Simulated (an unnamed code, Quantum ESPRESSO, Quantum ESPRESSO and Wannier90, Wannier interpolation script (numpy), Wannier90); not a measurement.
## ZrAu2: spin Hall conductivity from Wannier functions

Aim: the intrinsic spin Hall conductivity of ZrAu2 and its change with filling.

Main program and level: Quantum ESPRESSO and Wannier90; PBEsol, plane waves, spinors with spin–orbit coupling; Wannier interpolation.

### 1. The starting structure

The structure is tetragonal, space group I4/mmm (No. 139). Conventional cell: a = 3.570 Å, b = 3.570 Å, c = 8.831 Å, α = 90.00°, β = 90.00°, γ = 90.00°. Zr has 10 Au at 2.93 Å nearest. Au has 5 Au at 2.91 to 2.97 Å and 5 Zr at 2.93 Å nearest. Farther neighbours are not listed.

The cell is taken from the Materials Project. The cell comes from a database of computed structures and need not be a phase that has been made.

### 2. Self-consistent run

A spin Hall current needs spin–orbit coupling here, so the states are spinors from the start. The run fixes the density and the energy scale for the windows of the Wannier step.

The input, scf.in:

```
&control
  calculation = 'scf', prefix = 'w', outdir = './tmp', pseudo_dir = './pseudo'
/
&system
  ibrav = 0, nat = 3, ntyp = 2
  ecutwfc = 65
  occupations = 'smearing', smearing = 'fd', degauss = 0.003675
  nbnd = 81
  noncolin = .true., lspinorb = .true.
/
&electrons
  conv_thr = 1e-09, mixing_beta = 0.4, mixing_mode = 'plain', electron_maxstep = 100
/
CELL_PARAMETERS angstrom
 -1.78522135 1.78522135 4.41547012
 1.78522135 -1.78522135 4.41547012
 1.78522135 1.78522135 -4.41547012
ATOMIC_SPECIES
 Zr 1.0 Zr.upf
 Au 1.0 Au.upf
ATOMIC_POSITIONS crystal
 Zr 0.00000000 0.00000000 0.00000000
 Au 0.66831812 0.66831812 0.00000000
 Au 0.33168188 0.33168188 0.00000000
K_POINTS automatic
 8 8 8 0 0 0
```

Started as:

```bash
OMP_NUM_THREADS=1 mpirun -n 4 pw.x -nk 4 -in scf.in > scf.out
```

What it wrote:

```text
[excerpt: banner, timings and solver notes left out]
Program PWSCF v.7.5 starts
     bravais-lattice index     =            0
     lattice parameter (alat)  =       9.6117  a.u.
     unit-cell volume          =     379.8549 (a.u.)^3
     number of atoms/cell      =            3
     number of atomic types    =            2
     number of electrons       =        50.00
     number of Kohn-Sham states=           81
     kinetic-energy cutoff     =      65.0000  Ry
     charge density cutoff     =     260.0000  Ry
     scf convergence threshold =      1.0E-09
     mixing beta               =       0.4000
     number of iterations used =            8  plain     mixing
     Exchange-correlation= PBESOL
                           (   1   4  10   8   0   0   0)
     Non magnetic calculation with spin-orbit
     celldm(1)=   9.611706  celldm(2)=   0.000000  celldm(3)=   0.000000
     celldm(4)=   0.000000  celldm(5)=   0.000000  celldm(6)=   0.000000
     crystal axes: (cart. coord. in units of alat)
               a(1) = (  -0.350987   0.350987   0.868111 )
               a(2) = (   0.350987  -0.350987   0.868111 )
               a(3) = (   0.350987   0.350987  -0.868111 )
     reciprocal axes: (cart. coord. in units 2 pi/alat)
               b(1) = (  0.000000  1.424556  0.575963 )
               b(2) = (  1.424556  0.000000  0.575963 )
               b(3) = (  1.424556  1.424556  0.000000 )
     PseudoPot. # 1 for Zr read from file:
     ./pseudo/Zr.upf
     Pseudo is Norm-conserving + core correction, Zval = 12.0
     Generated using ONCVPSP code by D. R. Hamann
     PseudoPot. # 2 for Au read from file:
     ./pseudo/Au.upf
     Pseudo is Norm-conserving + core correction, Zval = 19.0
     Generated using ONCVPSP code by D. R. Hamann
     atomic species   valence    mass     pseudopotential
     Zr               12.00     1.00000     Zr( 1.00)
     Au               19.00     1.00000     Au( 1.00)
     16 Sym. Ops., with inversion, found
   Cartesian axes
     site n.     atom                  positions (alat units)
         1        Zr     tau(   1) = (   0.0000000   0.0000000   0.0000000  )
         2        Au     tau(   2) = (  -0.0000000  -0.0000000   1.1603488  )
         3        Au     tau(   3) = (  -0.0000000  -0.0000000   0.5758735  )
     number of k points=    59  Fermi-Dirac smearing, width (Ry)=  0.0037
                       cart. coord. in units 2pi/alat
        k(    1) = (   0.0000000   0.0000000   0.0000000), wk =   0.0019531
[... cut ...]
   -34.6182 -34.6182 -34.6072 -34.6072 -34.5754 -34.5754 -34.4995 -34.4995
   -30.7128 -30.7128  -9.9517  -9.9517  -8.2196  -8.2196  -8.1447  -8.1447
    11.4826  11.4826  11.8780  11.8780  12.0729  12.0729  12.2678  12.2678
    12.6393  12.6393  13.2701  13.2701  13.8788  13.8788  14.1070  14.1070
    14.9107  14.9107  15.0627  15.0627  15.3712  15.3712  15.6936  15.6936
    18.9340  18.9340  19.8165  19.8165  20.6635  20.6635  20.8030  20.8030
    20.9022  20.9022  22.5852  22.5852  23.6732  23.6732  28.9171  28.9171
    30.1355  30.1355  30.8751  30.8751  31.7181  31.7181  31.9741  31.9741
    32.4339  32.4339  34.0544  34.0544  34.3959  34.3959  34.9750  34.9750
    36.1541
          k =-1.4246-1.4246-0.5760 (  3334 PWs)   bands (ev):
   -87.5219 -87.5219 -87.5163 -87.5163 -51.2019 -51.2019 -51.1809 -51.1809
   -34.6198 -34.6198 -34.5942 -34.5942 -34.5894 -34.5894 -34.4931 -34.4931
   -30.7162 -30.7162  -9.9403  -9.9403  -8.2155  -8.2155  -8.1151  -8.1151
    11.3252  11.3252  11.7368  11.7368  11.8458  11.8458  12.7050  12.7050
    12.7278  12.7278  12.8220  12.8220  13.9290  13.9290  14.2665  14.2665
    14.4502  14.4502  14.8062  14.8062  15.2033  15.2033  15.7340  15.7340
    18.7798  18.7798  20.7762  20.7762  20.9796  20.9796  21.0160  21.0160
    21.5746  21.5746  22.2239  22.2239  23.6700  23.6700  28.0418  28.0418
    28.2231  28.2231  31.5764  31.5764  31.8299  31.8299  32.9154  32.9154
    34.3086  34.3086  34.6340  34.6340  34.9997  34.9998  35.2941  35.2941
    35.9230
     the Fermi energy is    18.9224 ev
!    total energy              =    -691.97158874 Ry
     estimated scf accuracy    <          2.8E-10 Ry
     smearing contrib. (-TS)   =      -0.00110963 Ry
     internal energy E=F+TS    =    -691.97047911 Ry
     The total energy is F=E-TS. E is the sum of the following terms:
     one-electron contribution =    -215.21229112 Ry
     hartree contribution      =     131.78397274 Ry
     xc contribution           =    -120.60422977 Ry
     ewald contribution        =    -487.93793096 Ry
     convergence has been achieved in  10 iterations
     XML data file, charge density, pseudopotentials, collected wavefunctions
     Called by init_run:
     Called by electrons:
     Called by c_bands:
     Called by *egterg:
     Called by h_psi:
                                        0.00s GPU  (     566 calls)
     General routines
     Parallel routines
=------------------------------------------------------------------------------=
   JOB DONE.
=------------------------------------------------------------------------------=
=------------------------------------------------------------------------------=
   JOB DONE.
=------------------------------------------------------------------------------=
```

Elapsed: 4.9 min, on 4 MPI ranks of Arm Neoverse V1, shared host.

Read from the output:

| Item | Value |
| --- | --- |
| Fermi energy | 18.92 eV |

The run, held to time reversal, converged; its Fermi energy lies at 18.92 eV on this program's zero.

### 3. States along a path

A path that lies mostly off the mesh serves as the test of the interpolation.

The input, bands.in:

```
&control
  calculation = 'bands', prefix = 'w', outdir = './tmp', pseudo_dir = './pseudo', verbosity = 'low'
/
&system
  ibrav = 0, nat = 3, ntyp = 2
  ecutwfc = 65
  occupations = 'smearing', smearing = 'fd', degauss = 0.003675
  nbnd = 81
  noncolin = .true., lspinorb = .true.
/
&electrons
  conv_thr = 1e-09, mixing_beta = 0.4, mixing_mode = 'plain', electron_maxstep = 100, diago_full_acc = .true.
/
CELL_PARAMETERS angstrom
 -1.78522135 1.78522135 4.41547012
 1.78522135 -1.78522135 4.41547012
 1.78522135 1.78522135 -4.41547012
ATOMIC_SPECIES
 Zr 1.0 Zr.upf
 Au 1.0 Au.upf
ATOMIC_POSITIONS crystal
 Zr 0.00000000 0.00000000 0.00000000
 Au 0.66831812 0.66831812 0.00000000
 Au 0.33168188 0.33168188 0.00000000
K_POINTS crystal_b
6
 0.00000000 0.00000000 0.00000000 10
 0.00000000 -0.00000000 0.50000000 10
 0.25000000 0.25000000 0.25000000 10
 -0.00000000 0.50000000 0.00000000 10
 0.00000000 0.00000000 0.00000000 10
 0.50000000 0.50000000 -0.50000000 10
```

Started as:

```bash
OMP_NUM_THREADS=1 mpirun -n 4 pw.x -nk 4 -in bands.in > bands.out
```

What it wrote:

```text
[excerpt: banner, timings and solver notes left out]
[banner, memory and clock lines left out]
     bravais-lattice index     =            0
     lattice parameter (alat)  =       9.6117  a.u.
     unit-cell volume          =     379.8549 (a.u.)^3
     number of atoms/cell      =            3
     number of atomic types    =            2
     number of electrons       =        50.00
     number of Kohn-Sham states=           81
     kinetic-energy cutoff     =      65.0000  Ry
     charge density cutoff     =     260.0000  Ry
     Exchange-correlation= PBESOL
[...]
12.7277  12.7277  12.8219  12.8219  13.9289  13.9289  14.2664  14.2664
    14.4501  14.4501  14.8061  14.8061  15.2033  15.2033  15.7339  15.7339
    18.7798  18.7798  20.7762  20.7762  20.9796  20.9796  21.0160  21.0160
    21.5746  21.5746  22.2239  22.2239  23.6700  23.6700  28.0418  28.0418
    28.2230  28.2230  31.5764  31.5764  31.8299  31.8299  32.9154  32.9154
    34.3086  34.3086  34.6340  34.6340  34.9997  34.9997  35.2941  35.2941
    35.9230
     XML data file, pseudopotentials, collected wavefunctions
                                        0.00s GPU  (     572 calls)
                                        0.00s GPU  (     572 calls)
```

Elapsed: 2.9 min, on 4 MPI ranks; 12 min of CPU time.

### 4. Non-self-consistent run

This interface needs every point of a uniform mesh, without symmetry, and many empty states for the outer window.

The input, nscf.in:

```
&control
  calculation = 'nscf', prefix = 'w', outdir = './tmp', pseudo_dir = './pseudo', verbosity = 'low'
/
&system
  ibrav = 0, nat = 3, ntyp = 2
  ecutwfc = 65
  occupations = 'smearing', smearing = 'fd', degauss = 0.003675
  nbnd = 134
  noncolin = .true., lspinorb = .true.
  nosym = .true., noinv = .true.
/
&electrons
  conv_thr = 1e-09, mixing_beta = 0.4, mixing_mode = 'plain', electron_maxstep = 100, diago_full_acc = .true.
/
CELL_PARAMETERS angstrom
 -1.78522135 1.78522135 4.41547012
 1.78522135 -1.78522135 4.41547012
 1.78522135 1.78522135 -4.41547012
ATOMIC_SPECIES
 Zr 1.0 Zr.upf
 Au 1.0 Au.upf
ATOMIC_POSITIONS crystal
 Zr 0.00000000 0.00000000 0.00000000
 Au 0.66831812 0.66831812 0.00000000
 Au 0.33168188 0.33168188 0.00000000
K_POINTS crystal
125
 0.0000000000 0.0000000000 0.0000000000 0.00800000
 0.0000000000 0.0000000000 0.2000000000 0.00800000
 0.0000000000 0.0000000000 0.4000000000 0.00800000
 ... (the rest of the uniform mesh)
```

Started as:

```bash
OMP_NUM_THREADS=1 mpirun -n 4 pw.x -nk 4 -in nscf.in > nscf.out
```

What it wrote:

```text
[excerpt: banner, timings and solver notes left out]
[banner, memory and clock lines left out]
     bravais-lattice index     =            0
     lattice parameter (alat)  =       9.6117  a.u.
     unit-cell volume          =     379.8549 (a.u.)^3
     number of atoms/cell      =            3
     number of atomic types    =            2
     number of electrons       =        50.00
     number of Kohn-Sham states=          134
     kinetic-energy cutoff     =      65.0000  Ry
     charge density cutoff     =     260.0000  Ry
[...]
Dense  grid:    26915 G-vectors     FFT dimensions: (  50,  50,  50)
     The potential is recalculated from file :
     ./tmp/w.save/charge-density
     Starting wfcs are   60 randomized atomic wfcs +   74 random wfcs
     Band Structure Calculation
     End of band structure calculation
     Number of k-points >= 100: set verbosity='high' to print the bands.
     the Fermi energy is    18.9079 ev
     (compare with:    18.9224 eV, computed in scf)
     XML data file, pseudopotentials, collected wavefunctions
                                        0.00s GPU  (    1183 calls)
                                        0.00s GPU  (    1183 calls)
```

Run time: 15 min. Hardware: 4 MPI ranks.

### 5. Overlaps, projections and spin matrices

Overlaps between neighbouring points give spreads and the position operator; the spin matrices serve the spin current.

The input, pw2wan.in:

```
&inputpp
  outdir = './tmp', prefix = 'w', seedname = 'w'
  write_mmn = .true., write_amn = .true., write_spn = .true., spn_formatted = .true.
/
```

Started as:

```bash
OMP_NUM_THREADS=1 mpirun -n 4 pw2wannier90.x -in pw2wan.in > pw2wannier90.out
```

What it wrote:

```text
[excerpt: banner, timings and solver notes left out]
[banner, memory and clock lines left out]
     Reading nscf_save data
     ./tmp/w.save/
     IMPORTANT: XC functional enforced from input :
     Exchange-correlation= PBESOL
                           (   1   4  10   8   0   0   0)
     Any further DFT definition will be discarded
     Please, verify this is what you really want
     Reading collected, re-writing distributed wavefunctions
      Spin CASE ( non-collinear )
  Wannier mode is: standalone
  -----------------
  *** Reading nnkp
  -----------------
[...]
0.000000    0.000000    0.000000  1  1  1    1.000000
[... cut ...]
  *** Compute  A projections
  Number of local k points =      125
  AMN calculated
  ---------------
  *** Compute  M
  ---------------
  Number of local k points =      125
  MMN calculated
  ------------------
  *** Compute  Spin
  ------------------
  Number of local k points =      125
  SPIN calculated
  *** Orbital terms are not computed
  *** SHC terms are not computed
  ----------------
  *** Write bands
  ----------------
  *** Plot info is not printed
  *** Parity info is not printed
  ------------
  *** Stop pp
  ------------
     Internal routines:
     Internal routines:
```

Run time: 2.8 min. Hardware: 4 MPI ranks.

### 6. A variant

This run tests a mistake that is easy to make.

The input, w.win:

```
num_wann = 54
num_bands = 110
exclude_bands = 1-24
dis_win_max = 19.92
dis_froz_max = 18.92
dis_num_iter = 100
dis_conv_tol = 1e-7
dis_mix_ratio = 0.8
num_iter = 0
conv_tol = 1e-6
conv_window = 4
num_print_cycles = 50
guiding_centres = true
spinors = true
spn_formatted = true
write_u_matrices = true
begin projections
f=0.000000,0.000000,0.000000:s;p;d
f=0.668318,0.668318,0.000000:s;p;d
f=0.331682,0.331682,0.000000:s;p;d
end projections
begin unit_cell_cart
ang
 -1.78522135 1.78522135 4.41547012
 1.78522135 -1.78522135 4.41547012
 1.78522135 1.78522135 -4.41547012
end unit_cell_cart
begin atoms_frac
Zr 0.00000000 0.00000000 0.00000000
Au 0.66831812 0.66831812 0.00000000
Au 0.33168188 0.33168188 0.00000000
end atoms_frac
mp_grid = 5 5 5
begin kpoints
 0.0000000000 0.0000000000 0.0000000000
 0.0000000000 0.0000000000 0.2000000000
 0.0000000000 0.0000000000 0.4000000000
 ... (the rest of the uniform mesh)
end kpoints
```

Started as:

```bash
OMP_NUM_THREADS=1 wannier90.x w > wannier90_bad.out
```

What it wrote:

```text
[excerpt: banners, tables of k-points and intermediate centres left out]
                                    SYSTEM
                                    ------
                              Lattice Vectors (Ang)
                    a_1    -1.785221   1.785221   4.415470
                    a_2     1.785221  -1.785221   4.415470
                    a_3     1.785221   1.785221  -4.415470
                   Unit Cell Volume:      56.28868  (Ang^3)
                        Reciprocal-Space Vectors (Ang^-1)
                    b_1     0.000000   1.759778   0.711497
                    b_2     1.759778   0.000000   0.711497
                    b_3     1.759778   1.759778   0.000000
 *----------------------------------------------------------------------------*
 |   Site       Fractional Coordinate          Cartesian Coordinate (Ang)     |
 +----------------------------------------------------------------------------+
 | zr   1   0.00000   0.00000   0.00000   |    0.00000   0.00000   0.00000    |
 | au   1   0.66832   0.66832   0.00000   |    0.00000  -0.00000   5.90188    |
 | au   2   0.33168   0.33168   0.00000   |   -0.00000   0.00000   2.92906    |
 *----------------------------------------------------------------------------*
                                ------------
[... cut ...]
 +----------------------------------------------------------------------------+
 |                    Distance to Nearest-Neighbour Shells                    |
 |                    ------------------------------------                    |
 |          Shell             Distance (Ang^-1)          Multiplicity         |
 |          -----             -----------------          ------------         |
 +----------------------------------------------------------------------------+
 | The b-vectors are chosen automatically                                     |
 | The following shells are used:                       1,  2                 |
 +----------------------------------------------------------------------------+
 |                        Shell   # Nearest-Neighbours                        |
 |                        -----   --------------------                        |
 |                          1               2                                 |
 |                          2               8                                 |
 +----------------------------------------------------------------------------+
 | Completeness relation is fully satisfied [Eq. (B1), PRB 56, 12847 (1997)]  |
 +----------------------------------------------------------------------------+
 |                  b_k Vectors (Ang^-1) and Weights (Ang^2)                  |
 |                  ----------------------------------------                  |
 |            No.         b_k(x)      b_k(y)      b_k(z)        w_b           |
 |            ---        --------------------------------     --------        |
 +----------------------------------------------------------------------------+
 |                           b_k Directions (Ang^-1)                          |
 |                           -----------------------                          |
 |            No.           x           y           z                         |
 |            ---        --------------------------------                     |
 +----------------------------------------------------------------------------+
 Starting a new Wannier90 calculation ...
 Reading overlaps from w.mmn
 Reading projections from w.amn
 *------------------------------- DISENTANGLE --------------------------------*
 +----------------------------------------------------------------------------+
 |                              Energy  Windows                               |
 |                              ---------------                               |
 |                   Outer:    9.63973  to   19.92000  (eV)                   |
 |                   Inner:    9.63973  to   18.92000  (eV)                   |
 +----------------------------------------------------------------------------+
 Error at k-point    1 ndimwin 30 num_wann 54
 Exiting.......
 dis_windows: Energy window contains fewer states than number of target WFs
 (rank: 0)
```

The run ended with an error.

The program's message: “dis_windows: Energy window contains fewer states than number of target WFs”

The fault put into the input: an outer window too narrow for the functions.

The subspace is picked from the outer window, which must hold at least as many states as functions at every k-point. Its top has to go up.

[end of part 1 of 3]

[Logs and program files are shortened in this print: banners, set-up blocks, solver, clock and traceback lines can be left out without a mark of their own.]

[Logs are printed without paths, hosts, clocks, repeated set-up lines and the standing remarks that a program may print on its own settings, such as how far it seeks lower states.]

[Hosts, paths, dates, database ids (printed as entryN), source tags and the programs' standing remarks are cut or masked in the printed files.]

[Where a cell is said to come from a database of computed structures, the database is the Materials Project.]

[Lattice constants of own cells that a recipe calls measured were typed without a cited source.]
